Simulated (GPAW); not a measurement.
## GaP (P6_3mc): changed settings of a GW run in GPAW

A base run on GaP (P6_3mc), then changed inputs.

Main program and level: GPAW 26.7.0; LDA and many-body steps on it, plane waves.

Report form: the programs' logs are mostly left out.

## Step 1: The structure

The structure is hexagonal, space group P6_3mc (No. 186). Conventional cell: a = 3.842 Å, b = 3.842 Å, c = 6.333 Å, α = 90.00°, β = 90.00°, γ = 120.00°. Ga has 4 P at 2.36 to 2.37 Å nearest. P has 4 Ga at 2.36 to 2.37 Å nearest. Farther neighbours are not listed.

Coordinates:

```cif
data_structure
_symmetry_space_group_name_H-M 'P 1'
_symmetry_Int_Tables_number 1
_cell_length_a 3.8417
_cell_length_b 3.8417
_cell_length_c 6.3329
_cell_angle_alpha 90.000
_cell_angle_beta 90.000
_cell_angle_gamma 120.000
_cell_volume 80.94
loop_
_atom_site_label
_atom_site_type_symbol
_atom_site_fract_x
_atom_site_fract_y
_atom_site_fract_z
_atom_site_occupancy
Ga1 Ga 0.66667 0.33333 0.50005 1
Ga2 Ga 0.33333 0.66667 0.00005 1
P3 P 0.66667 0.33333 0.87395 1
P4 P 0.33333 0.66667 0.37395 1
```

The cell and positions are those that the Materials Project relaxed with its own functionals (PBE, PBE+U or r2SCAN), kept fixed. This is not the form that GaP usually takes at ambient conditions.

## Step 2: Base

This step: GPAW 26.7.0; G0W0 on LDA, plane waves, PAW.

Now the one-shot GW correction: screening in the RPA, then the self-energy of the levels asked for.

run.py

```python
import json
import numpy as np
from gpaw.mpi import world
from gpaw.response.g0w0 import G0W0

gw = G0W0('full.gpw',
    filename='gw',
    kpts=[0],
    bands=(6, 10),
    ecut=60,
    nbands=85,
    integrate_gamma='WS',
    ppa=True)
gw.calculate()
res = {mode: {k: v for k, v in r.items() if k != 'sigma_eskwn'}
       for mode, r in gw.all_results.items()}

if world.rank == 0:
    with open('result.json', 'w') as f:
        json.dump(res, f, default=lambda x: x.tolist())
```

Started as:

```bash
$ mpirun -n 4 gpaw python run.py
```

It took 5.5 s on 4 MPI ranks of Arm Neoverse V2, shared host; peak memory 0.86 GiB.

This step gave:

```yaml
g0w0_gap_on_the_points_computed: 2.233 eV
least_direct_g0w0_gap_on_the_computed_points: 2.233 eV
z_at_the_valence_top: 0.7788
z_at_the_conduction_bottom: 0.7927
starting_gap_on_the_mesh: 1.244 eV
k_of_the_valence_top: 0, 0, 0
k_of_the_conduction_bottom: 0, 0, 0
```

The gap on the mesh goes from 1.24 eV to 2.23 eV, a correction of +0.99 eV.

## Step 3: Low response cutoff

run.py, as its differences from that of step 2:

```diff
@@ -9,4 +9,4 @@
     bands=(6, 10),
-    ecut=60,
-    nbands=85,
+    ecut=30,
+    nbands=131,
     integrate_gamma='WS',
```

Started as:

```bash
$ mpirun -n 4 gpaw python run.py
```

The job ended after 6.2 s (4 MPI ranks; peak memory 1.1 GiB; 24 s of CPU time).

This step gave:

- G0W0 gap on the points computed: 2.029 eV
- least direct G0W0 gap on the computed points: 2.029 eV
- Z at the valence top: 0.7873
- Z at the conduction bottom: 0.7976
- starting gap on the mesh: 1.244 eV
- k of the valence top: 0, 0, 0
- k of the conduction bottom: 0, 0, 0

## Step 4: Bands and relbands together

run.py, as its differences from that of step 3:

```diff
@@ -9,6 +9,7 @@
     bands=(6, 10),
-    ecut=30,
+    ecut=80,
     nbands=131,
     integrate_gamma='WS',
-    ppa=True)
+    ppa=True,
+    relbands=(-1, 1))
 gw.calculate()
```

Started as:

```bash
$ mpirun -n 4 gpaw python run.py
```

Run time: 12 s. Hardware: 4 MPI ranks; peak memory 0.55 GiB.

The run stopped with an error after 12 s.

The program's words: ValueError: Use bands or relbands!

The fault put into this input: bands and relbands together.

## Step 5: The runs together

Times are wall times on 4 MPI ranks of Arm Neoverse V2, shared host, good to a factor of about two.

```csv
run,mesh,bands,screening cutoff (eV),DFT gap (eV),gap on the mesh (eV),direct (eV),time
base,3×3×2,85,60,1.244,2.233,2.233,5.5 s
low response cutoff,3×3×2,131,30,1.244,2.029,2.029,6.2 s
```

## Step 6: Outcome

| Quantity | Value |
| --- | --- |
| base | 2.233 eV |
| low response cutoff | 2.029 eV |
| known limits | not at the basis limit; no spin-orbit coupling; coarse k mesh |

In words: Low response cutoff: −0.204 eV against base (keys changed: ecut_chi and nbands; the shift is their joint effect). Bands and cutoff are finite, so the gap is not at the basis limit. The miss can reach some tenths of an eV and take either sign; the mesh is an error of its own. These stock PAW sets were not made for GW; the filled d or f shell of Ga lies in the frozen core, which bears on start and correction. In the G0W0 runs levels were corrected at 1 k point alone, so a gap called «on the mesh» is the least over those, and an edge elsewhere would be missed. The 3×3×2 mesh is coarse for this cell, which bears on the long-range parts of exchange and screening. The many-body steps are scalar-relativistic: spin-orbit coupling is not in them.

[Paths, hosts, dates, memory and timing lines, banners, echoed tables and standing remarks are left out of the program output.]

[Logs are printed without paths, hosts, clocks, repeated set-up lines and the standing remarks that a program may print on its own settings, such as how far it seeks lower states.]

[Runs of the session that timed out or met a known fault of the program may be left out.]

[Hosts, paths, dates, database ids (printed as entryN), source tags and the programs' standing remarks are cut or masked in the printed files.]
